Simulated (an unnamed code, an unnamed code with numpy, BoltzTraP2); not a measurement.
```json
{"subject": "AlN: polar coupling, polarons and model mobilities", "lattice_ang": [[0.0, 2.0055, 2.0055], [2.0055, 0.0, 2.0055], [2.0055, 2.0055, 0.0]], "atoms": [["Al", 0.5, 0.5, 0.5], ["N", 0.0, 0.0, 0.0]], "method": "DFT LDA, scalar-relativistic, plane waves, PAW", "program": "unnamed code and the unnamed code with numpy post-processing", "settings_of_one_run": "cutoff 420 eV, 10×10×10 k-mesh, fixed occupations", "cost": "3 runs, 11 s in all on 2 threads of Arm Neoverse V2, shared host (the runs of this entry)", "notes": "The continuum model cannot tell whether a carrier traps itself on a few atoms, as holes do in many halides and oxides. Two models stand side by side: the polaron model dresses the carrier and counts polar modes alone, while the relaxation-time model keeps the bare mass and adds acoustic and impurity scattering, so their mobilities need not agree. Hellwarth’s formula also reads low where kT is well under the phonon energy, by about 3kT/2ħω. These are closed-form models on parabolic, isotropic bands, good for trends. They leave out intervalley, optical deformation and piezoelectric scattering, so where polar coupling is weak the mobilities can be several times too high, for holes up to ten times. Semilocal functionals usually give gaps that are too small, and light masses that are too light along with them. Without spin–orbit coupling the valence top is threefold; the coupling would split off one band and change the heavy-hole masses.", "results": {"electron_polaron": "α = 1.01, binding 114 meV, Hellwarth mobility (polar modes) 231 cm²/Vs at 300 K", "hole_polaron": "α = 1.92, binding 219 meV, Hellwarth mobility (polar modes) 40.4 cm²/Vs at 300 K", "electron_mobility_model_300_k_1e17_cm_minus3": "694 cm²/Vs", "hole_mobility_model_300_k_1e17_cm_minus3": "102 cm²/Vs", "electron_hydrogenic_level": "17.2 meV, effective-mass donor or acceptor, conductivity mass and static constant", "electron_bohr_radius": "23.6 Å", "hole_hydrogenic_level": "41.8 meV, effective-mass donor or acceptor, conductivity mass and static constant", "hole_bohr_radius": "9.73 Å", "froehlich_estimate_of_the_gap_shift": "-325 meV, zero-point, weak-coupling estimate", "wannier_exciton_binding": "151, 12.2 meV, with eps_inf and with eps_static"}}
```

[Launcher and loader lines and one remark on files are left out of these logs.]

[Logs are printed without paths, hosts, clocks, repeated set-up lines and the standing remarks that a program may print on its own settings, such as how far it seeks lower states.]

[Hosts, paths, dates, database ids (printed as entryN), source tags and the programs' standing remarks are cut or masked in the printed files.]
